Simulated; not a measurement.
# V_Ce in CeO2 (Fm-3m), charge 0, part 2 of 2

Aim: the structure, spin and electronic states of V_Ce in CeO2 (Fm-3m) with charge 0. The model is a cell of 81 host atoms with 1 Ce taken out.

Plane-wave PAW DFT, PBEsol+U (5 eV); relaxation and single points of a defect supercell.

So far: The starting structure; Relaxation, PBEsol+U (5 eV).

In doubt: a part-filled 4f shell, where there is one, can sit in one of many states (step 3), so energies may not be the lowest and differences between runs may mislead; derivatives with an open 4f shell can jump between states (step 3), which bears on forces and vibrations.

**3. Single point on the relaxed structure**

Level of this step: plane-wave PAW DFT, PBEsol+U; single point of a supercell; PAW set soft_1.

The energy is taken again at one point at (¼, ¼, ¼), on the same structure. This run also reports how far each state near the gap is spread, and the spin density at the nuclei.

The sampling is now one point at (¼, ¼, ¼).

File q0_M2.semi/input.yaml:

```yaml
crystal:
  checkpoint: "../q0_M2.relax.run"
  host: checkpoint
basis:
  ecutwfc: 420
  xc_grid: 2
hamiltonian:
  xc: pbesol
  hubbard:
    sites: [{ species: Ce, l: f, u_eff: 5.0 }]
    projectors: ortho-atomic
  pseudopotentials: { kind: paw, paw: { folder: soft_1 }, xc_functional: pbe }
kpoints:
  mp_grid: { grid: [1, 1, 1], shift: [0.25, 0.25, 0.25] }
magnetization:
  spin_polarized: true
  initial_magnetization: 2
  spin_locking: { lock_magnetization: hard }
scf:
  occupations: { method: fermi_dirac, width: 0.01 }
  max_iter: 80
output:
  forces: true
  charged_corrections:
    epsilon: 6.59
    static_epsilon: 24.95
    defect_position: [0.666667, 0.333333, 0.666667]
  eigenvalues: true
  eigenstates: { localisation: true }
  populations: true
  efg: {}
  write_density: true
  write_potential: true
  volumetric_format: npy
checkpoint:
  read: "../q0_M2.relax.run"
  write: "../q0_M2.semi.run"
  compress: false
  write_wavefunctions: false
  write_every: 100000
```

Launch:

```bash
dft run input.yaml --threads 4 --pin off --max-ram 17899MiB --backend cpu --events-out ev --progress --plain --runs-dir out
```

Numbers of over 12 decimals in the logs are rounded to 6 here.

The log of the run:

```text
[...]
crystal.checkpoint: the structure is that of <dir>, a `relax` run, at its step 9: its result, under pbesol at a charge of 0 e; 80 atoms read, 0 with a starting moment; crystal.structure_sha256 for this input is
band count auto-derived: 541, from the close of a first SCF at 399 (N_el = 636.0; filled up to band 319; 399 by the electrons, moments and atoms)
Ce: output.efg is read without spin–orbit coupling, which moves field gradients at and beside such atoms by some per cent and up to a factor of two; PAW files take it under magnetization.noncollinear and magnetization.spin_orbit
[...]
Crystal: 80 atoms, lattice volume = 1071.335 Å³
Basis set: ecut = 420 eV, 20875 PW (Γ), exchange–correlation on 160×160×160 points (8 copies of the dense FFT grid, shifted against one another)
Bands: 399, of which v1, the nominal top of the filled ones, is band 318 counted from 1 (317 counted from 0)
Symmetry: 1 space group operations
[...]
k-points: 1
[...]
Stability of the state it starts from, as read at its close in the collinear treatment: not read negative (Ritz values of 1 − χ₀K, real part plus size of imaginary part, from 0.25 to 0.33, by its mixing steps under no symmetry); [...]
Starting moments: Σ|m| = 2 μB on 80 of 80 sites; this step starts from the density that it was given
[...]
iter 1 solved again at ethr=1.32e-6 eV; its pass at ethr=3.10e-3 eV (dr2=8.38e-3 eV) is discarded
[...]
SCF iter  17: F=-198971.524600 eV  HF=-198971.524600 eV  |F-HF|=6.71e-8  |Δ(HF+E_count)|=   5.06e-9  Δρ=1.90e-6 (↑7.48e-7 ↓1.90e-6)  dr2=7.97e-8  dr2_m=6.94e-9  M=2.000 μB ∫|m|=3.834 μB  ethr=1.57e-11  ⟨swp⟩=21.0  Hψ=3487  notcnv=0
SCF 1, on 399 bands, converged in 17 iterations: F = -198971.524600 eV; the run's SCF on all bands comes behind
[...]
The result of the SCF on 399 bands, without a stress, told ahead of the SCF on all bands, whose result is the run's:
SCF converged after 17 iterations
[...]
Magnetization: 2.0000 μB (319.0000 up, 317.0000 down)
Absolute magnetization: 3.8647 μB (∫|ρ↑−ρ↓|, with the PAW one-centre terms)
[...]
Per-site moments (μB) at R_I (Å): [(0.000654205, 0.959341), (0.00758831, 0.962362), (0.012311, 0.966177), [... 77 left out ...]
Free energy (F): -198971.524600 eV
[...]
Internal energy: -198971.524517 eV  (E = F + TS)
E sigma→0 (E₀):  -198971.524559 eV
Entropy (-TS):   -0.000083 eV (-0.001 meV/atom)
Fermi energy:    10.475270 (↑ 10.448044, ↓ 10.488429) eV
[...]
--- Forces (eV/Å), atoms counted from 1 ---
  atom   1  Ce    -0.00970283     0.01061147     0.00131581
  atom   2  O     -0.00274173    -0.00390740     0.00133770
  [... 30 atoms left out ...]
  atom  33  O     -0.01337580    -0.00545337    -0.00391329
  [... 2 atoms left out ...]
  atom  36  O      0.00266898     0.00126394    -0.01849166
  [... 5 atoms left out ...]
  atom  42  O      0.00198459    -0.02066971     0.00330615
  [... 1 atom left out ...]
  atom  44  O     -0.00130668    -0.00712495    -0.00406228
  [... 15 atoms left out ...]
  atom  60  O     -0.00756828     0.01176804     0.01117062
  [... 1 atom left out ...]
  atom  62  O      0.00286597     0.00832953     0.00641398
  [... 4 atoms left out ...]
  atom  67  Ce     0.01247431     0.01289097    -0.00231093
  atom  68  O      0.00226212     0.01037589     0.00696591
  [... 1 atom left out ...]
  atom  70  O     -0.00712898     0.00378925     0.00263146
  [... 4 atoms left out ...]
  atom  75  Ce    -0.03193619     0.01746110    -0.01063064
  [... 5 atoms left out ...]
  max |Σ_I F_I| component: 1.23e-4 eV/Å
--- PAW observables at the nuclei: V_zz in 10²¹ V/m², potentials from the cell's mean, atoms counted from 1 ---
  [... 64 lines on atoms farther from the defect left out ...]
  atom  33  O  V_zz =    +7.874610   η = 0.0534   by run symmetry: allowed
            electrostatic potential = -628.467605 V   contact ρ = 2150.429529 e/Å³   contact ρ_s (e/Å³): all electrons +0.228208, valence +0.815163
  [... 4 lines on atoms farther from the defect left out ...]
  atom  36  O  V_zz =    +8.045977   η = 0.0477   by run symmetry: allowed
[...]
atom  42  O  V_zz =    +8.037198   η = 0.0477   by run symmetry: allowed
[...]
atom  44  O  V_zz =    +5.931768   η = 0.0236   by run symmetry: allowed
[...]
atom  60  O  V_zz =   +11.099025   η = 0.0034   by run symmetry: allowed
[...]
atom  62  O  V_zz =    +2.636178   η = 0.1758   by run symmetry: allowed
[...]
atom  67  Ce V_zz =    -1.969404   η = 0.3295   by run symmetry: allowed
[...]
atom  68  O  V_zz =    +2.624040   η = 0.1733   by run symmetry: allowed
[...]
atom  70  O  V_zz =    +2.705790   η = 0.1753   by run symmetry: allowed
[...]
atom  75  Ce V_zz =    -2.022742   η = 0.2111   by run symmetry: allowed
[...]
--- Band table (eV) ---
[...]
Bands: 541, of which v1, the nominal top of the filled ones, is band 318 counted from 1 (317 counted from 0)
[...]
SCF iter   2: F=-198971.524600 eV  HF=-198971.524600 eV  |F-HF|=2.28e-8  |Δ(HF+E_count)|=   1.78e-7  Δρ=9.97e-7 (↑5.30e-7 ↓9.97e-7)  dr2=2.81e-8  dr2_m=1.42e-9  M=2.000 μB ∫|m|=3.834 μB  ethr=1.20e-11  ⟨swp⟩=12.0  Hψ=6567  notcnv=0
SCF 2 converged in 2 iterations: F = -198971.524600 eV  dr2 = 2.81e-8
SCF converged after 19 iterations (17 of them on 399 bands)
[...]
Magnetization: 2.0000 μB (319.0000 up, 317.0000 down)
Absolute magnetization: 3.8647 μB (∫|ρ↑−ρ↓|, with the PAW one-centre terms)
[...]
Per-site moments (μB) at R_I (Å): [(0.000653938, 0.959341), (0.00758809, 0.962362), (0.012310, 0.966177), [... 77 left out ...]
Free energy (F): -198971.524600 eV
[...]
Internal energy: -198971.524517 eV  (E = F + TS)
E sigma→0 (E₀):  -198971.524559 eV
Entropy (-TS):   -0.000083 eV (-0.001 meV/atom)
Fermi energy:    10.475263 (↑ 10.448032, ↓ 10.488431) eV
[...]
--- Forces (eV/Å), atoms counted from 1 ---
  atom   1  Ce    -0.00968339     0.01058449     0.00132013
  atom   2  O     -0.00274434    -0.00390037     0.00134649
  [... 30 atoms left out ...]
  atom  33  O     -0.01332619    -0.00548834    -0.00394049
  [... 2 atoms left out ...]
  atom  36  O      0.00268829     0.00118329    -0.01854326
  [... 5 atoms left out ...]
  atom  42  O      0.00199178    -0.02071665     0.00322416
  [... 1 atom left out ...]
  atom  44  O     -0.00135151    -0.00705209    -0.00398350
  [... 15 atoms left out ...]
  atom  60  O     -0.00762411     0.01177454     0.01118797
  [... 1 atom left out ...]
  atom  62  O      0.00285378     0.00835430     0.00638762
  [... 4 atoms left out ...]
  atom  67  Ce     0.01252343     0.01297834    -0.00237283
  atom  68  O      0.00226504     0.01035901     0.00698302
  [... 1 atom left out ...]
  atom  70  O     -0.00706084     0.00383254     0.00268194
  [... 4 atoms left out ...]
  atom  75  Ce    -0.03200156     0.01746205    -0.01060658
  [... 5 atoms left out ...]
  max |Σ_I F_I| component: 9.16e-5 eV/Å
[...]
atom  33  O  V_zz =    +7.873923   η = 0.0533   by run symmetry: allowed
[...]
atom  36  O  V_zz =    +8.045862   η = 0.0477   by run symmetry: allowed
[...]
atom  42  O  V_zz =    +8.037212   η = 0.0477   by run symmetry: allowed
[...]
atom  44  O  V_zz =    +5.933199   η = 0.0236   by run symmetry: allowed
[...]
atom  60  O  V_zz =   +11.099015   η = 0.0034   by run symmetry: allowed
[...]
atom  62  O  V_zz =    +2.635704   η = 0.1758   by run symmetry: allowed
[...]
atom  67  Ce V_zz =    -1.969449   η = 0.3296   by run symmetry: allowed
[...]
atom  68  O  V_zz =    +2.623781   η = 0.1734   by run symmetry: allowed
[...]
atom  70  O  V_zz =    +2.704501   η = 0.1753   by run symmetry: allowed
[...]
atom  75  Ce V_zz =    -2.022774   η = 0.2111   by run symmetry: allowed
[...]
--- Band table (eV) ---
  [... further k-points left out ...]
Occupation matrices written to <dir>
--- Löwdin populations: 80 sites ---
  site symbol       q [e]    m [muB]
     0     Ce     11.0266    -0.0009
     1      O      6.4563     0.0082
  [... 30 atoms left out ...]
    32      O      6.3488     0.4180
  [... 2 atoms left out ...]
    35      O      6.3485     0.4267
  [... 5 atoms left out ...]
    41      O      6.3487     0.4262
  [... 1 atom left out ...]
    43      O      6.3583     0.4271
  [... 15 atoms left out ...]
    59      O      6.3306    -0.4651
  [... 1 atom left out ...]
    61      O      6.3839     0.1222
  [... 4 atoms left out ...]
    66     Ce     11.0152    -0.0271
    67      O      6.3840     0.1222
  [... 1 atom left out ...]
    69      O      6.3825     0.0982
  [... 4 atoms left out ...]
    74     Ce     11.0115    -0.0282
  [... 5 atoms left out ...]
  spilling = 0.002362 (of n_electrons = 636.000000)
```

It took 4.7 min on 4 threads of Arm Neoverse V2, shared host; peak memory 5.4 GiB.

Reading the cycles: dr2 is the Hartree energy of the density residual (eV), the measure of convergence; HF is the Harris–Foulkes estimate of the energy, which meets the free energy F at convergence.

Under PBEsol+U (5 eV) at one point at (¼, ¼, ¼) the largest force component on this structure is 0.04 eV/Å.

From eigenstates.tsv, first k-point; energies on the run's zero. The participation number counts the atoms that a state is spread over, of 80; bands count from 0.

```tsv
spin	band	energy (eV)	occupation	participation	largest share on	share
down	311	10.226	1.00	49.8	O6	0.04
down	312	10.258	1.00	45.4	O33	0.06
down	313	10.293	1.00	48.9	O33	0.05
down	314	10.334	1.00	46.5	O70	0.07
down	315	10.353	1.00	55.5	O62	0.03
down	316	10.409	1.00	28.6	O62	0.08
down	317	10.570	0.00	14.4	O36	0.16
down	318	10.583	0.00	16.5	O33	0.17
down	319	10.674	0.00	8.3	O44	0.26
down	320	12.787	0.00	24.8	Ce4	0.06
down	321	12.803	0.00	23.8	Ce31	0.09
up	313	10.190	1.00	46.1	O51	0.04
up	314	10.202	1.00	43.3	O70	0.07
up	315	10.239	1.00	38.7	O62	0.07
up	316	10.310	1.00	60.8	O54	0.03
up	317	10.342	1.00	50.3	O68	0.05
up	318	10.350	1.00	48.7	O70	0.07
up	319	10.542	0.00	5.6	O60	0.40
up	320	12.796	0.00	25.0	Ce1	0.06
up	321	12.813	0.00	23.9	Ce4	0.07
up	322	12.829	0.00	18.7	Ce4	0.08
up	323	12.836	0.00	20.6	Ce4	0.11
```

Under PBEsol+U (5 eV) at one point at (¼, ¼, ¼), the highest filled state is spin down, spread over 29 of 80 atoms, and the lowest empty one, 0.13 eV above it, is spin up, spread over 6 of 80 atoms.

Valence electrons by atom (Löwdin), nearest atoms first, with the excess over far atoms of the same element, which can also hold differences between inequivalent host sites (the log counts sites from 0):

```tsv
atom	distance from the centre (Å)	electrons	excess
O44	2.42	6.358	-0.102
O60	2.44	6.331	-0.130
O42	2.44	6.349	-0.112
O33	2.44	6.349	-0.112
O36	2.44	6.349	-0.112
O62	2.48	6.384	-0.077
O68	2.48	6.384	-0.077
O70	2.48	6.382	-0.078
```

The largest moments in the atoms' spheres: O60 -0.42, O44 0.39, O36 0.39, O42 0.39, O33 0.38, O68 0.11 μB.

Isotropic hyperfine couplings from the contact spin densities (Fermi contact term with core polarisation, no dipolar part), the largest:

```tsv
atom	isotope	distance from the centre (Å)	contact spin density (e/Å³)	A (MHz)
O44	17O	2.42	0.287	-12.9
O36	17O	2.44	0.233	-10.5
O42	17O	2.44	0.233	-10.5
O33	17O	2.44	0.228	-10.3
O60	17O	2.44	-0.206	9.3
O68	17O	2.48	0.0613	-2.8
O62	17O	2.48	0.0612	-2.8
O70	17O	2.48	0.0526	-2.4
O29	17O	4.50	0.0202	-0.9
O50	17O	4.49	0.0202	-0.9
```

Spin density in the ac plane at fractional y = 0.333, through the centre, with atoms of Ce within 0.45 Å of it.

Ten even steps from '_' (-3.20 × 1e-2 e/Å³) to '@' (3.16 × 1e-2 e/Å³), each cell a mean:
```
========++++++++====--::--======++++======----====++++++++++++==
==========++++++++======--======++++++==============++++++++++++
++++++++++++++++++==============++%%@@**++============++++++++++
++++++++++++++++++++==++++++++==++##@@%%**====++++++++++++++++++
++++++++++++++++++====++++**##**++++++**++++++++++++++++++++++++
++++====++++============++**@@@@##++++++++++++++++====++++++++++
++++++++++++========--======++##**++++====++++++++======++++++++
**++++++++++==++++--..::--========++++====++++++++++++++++++****
****++++++++++++++==--::--======++++++++++++++======--====++++++
++++++++++++++++++==============++%%%%**++++++++====..__::++++++
++++++++++++++++++==============++##@@%%**++++++++==--____==++++
++++======++++++++++++++++++====++++++**++==++++++++====--++++==
++++==--====++++++++++++++++++++============++++++====++++++++++
++++==----====++++++++++++++**++++============++++++====++++++++
++++==========++++======++++++++++++============++++++++++++++++
**++++++++++++++++========++++++++++====--::--====++++++++++++**
****++++++++++++++++======++++++++++======----============++++++
++++++++==++++++++++++====++++++++++++++==++========++++++++++++
++++++++++++++++++++++====++++++++++++++++++======++++++++++++++
++++++++++++++++++++==++++++++++++++++++++++++++++++++++++++++++
++++====++++==========++++++**++++++++++++++++++++++++++++++++++
++++++++++++====++======++++**++++++======++==++++++++++++++++++
====++++++++========--======++++++==============++++++++++++====
====++++++++======--..::================--::--====++++++++++====
```
Columns run along a (11.5 Å), rows up along c (11.5 Å). Atoms in or near the plane, at fractional coordinates: Ce at (0.00, 0.00), Ce at (0.00, 0.33), Ce at (0.00, 0.67), Ce at (0.33, 0.00), Ce at (0.33, 0.33), Ce at (0.33, 0.67), Ce at (0.67, 0.00), Ce at (0.67, 0.33).

Electrostatic potential energy in the ac plane at fractional y = 0.333, through the centre, with atoms of Ce within 0.45 Å of it. With pseudopotentials it is smooth inside the atoms' cores, unlike the true potential.

Ten even steps from '0' (-33 eV) to '9' (19 eV), each cell a mean:
```
00158998520002689874100037898630
21257888863213688887521246888874
76678888888666789889876667888888
98888998899888899999999888998889
89888988888888899999999988988878
67888886444688899999999998887544
13688885210247899999999999986310
00378986300014799999999999997410
00158998520002689999999999998630
22257888863213689999999999999874
76678888888666788889999999998888
98888998899888899989999999999899
89888988888898899887889999998888
67888886445688888764457888987544
14788885200247898741012588886310
00378986200014799852000258987300
00158998520002689874100137898630
21257888863223688887532247888874
76678888887666788888876668888888
98888998899888899988998888998889
89888988888898899888889888988888
67888886545688888864457888887544
13688885210247898741013688986310
00378986200014789851000258987410
```
Columns run along a (11.5 Å; values clipped at the 3rd and 97th percentile), rows up along c (11.5 Å). Atoms in or near the plane, at fractional coordinates: Ce at (0.00, 0.00), Ce at (0.00, 0.33), Ce at (0.00, 0.67), Ce at (0.33, 0.00), Ce at (0.33, 0.33), Ce at (0.33, 0.67), Ce at (0.67, 0.00), Ce at (0.67, 0.33).

Valence density in the ac plane at fractional y = 0.333, through the centre, with atoms of Ce within 0.45 Å of it. It is the smooth field of the valence electrons, not physical close to the nuclei.

Ten even steps from '0' (0.0 e/Å³) to '9' (2.2 e/Å³), each cell a mean:
```
99831111279996211114899951011259
67631122125775212221367741122124
12211123211122101221112221113211
01110012210011100011000111011210
01222101110012210000000122100111
21133111343212210000000012211344
84211112699731110000000000112589
89510002598984100000000000001499
99731111279996200000000000000259
67531122125775211110000000011123
12210123211122111221000000012211
01110012210011101121000000001211
01232101110012210011100111000111
21233111343112321123431122211243
84211112699731111137986311112589
89510002698983100127989721001499
99731011379996211114899951011259
67631122124775211221257641112124
12210123211122111332112211123211
01110012210011100121100111011210
01222101110012210011100122100111
21133111343112321123421123211244
85211112699731111137986211112589
89510002698983100137989721001499
```
Columns run along a (11.5 Å), rows up along c (11.5 Å). Atoms in or near the plane, at fractional coordinates: Ce at (0.00, 0.00), Ce at (0.00, 0.33), Ce at (0.00, 0.67), Ce at (0.33, 0.00), Ce at (0.33, 0.33), Ce at (0.33, 0.67), Ce at (0.67, 0.00), Ce at (0.67, 0.33).

**4. What came out**

- charge: 0
- total moment: 2.00 μB, locked in the input
- energy over the lowest state of this charge, uncorrected: 0.15 eV
- energy gained in the first finished relaxation of this state as set up: 1.46 eV, from the randomly displaced start
- largest displacement from the ideal sites: 0.13 Å
- atoms nearest to the centre: O 2.42, O 2.44, O 2.44, O 2.44, O 2.44, O 2.48, O 2.48, O 2.48 Å
- highest filled state at the first k-point: spin down, spread over 29 of 80 atoms
- lowest empty state at the first k-point: 0.13 eV above it, spin up, spread over 6 of 80 atoms
- largest moment in an atom's sphere: -0.42 μB on O60, 2.4 Å from the centre; 4 others come within a tenth of that
- largest contact hyperfine coupling: -12.9 MHz (17O, O44)

At charge 0 the cell relaxes by 1.46 eV from its start (a figure that depends in part on that start) in its first finished relaxation; after the last one (PBEsol+U (5 eV)) atoms stand up to 0.13 Å from the ideal sites; at the first k-point the highest filled state is spread over 29 of 80 atoms and the lowest empty one lies 0.13 eV above it. place-levels (PBEsol+U (5 eV)) holds charge 0 at 4 μB (lowest), 2 μB (0.15 eV over the lowest) and 0 μB (0.43 eV over the lowest), and puts (0/−1) at 0.29 eV (no change of the lowest state) above the valence top, with a gap of 2.29 eV. Another run of this charge, with another spin or start, lies 0.15 eV lower under PBEsol+U (5 eV) at one point at (¼, ¼, ¼), a margin that sampling or further relaxation can turn. The energy fell by 1.456 eV from the randomly displaced start; against the sites as typed, O68 ends farthest off, by 0.13 Å, once the mean shift is taken out. Limits: one k-point off the zone centre stands for the whole zone; gap and trapping depend on the U chosen (Ce f 5.0 eV); spin–orbit coupling, which can matter with heavy atoms, is left out.

[Logs are printed without paths, hosts, clocks, repeated set-up lines and the standing remarks that a program may print on its own settings, such as how far it seeks lower states.]

[Hosts, paths, dates, database ids (printed as entryN), source tags and the programs' standing remarks are cut or masked in the printed files.]

[A defect's name tells the site on which it was built; relaxed atoms can leave that site.]

[For some hosts the program warned that the k-mesh of the response run may be too coarse for force constants and the static dielectric constant; such warnings are not shown here.]
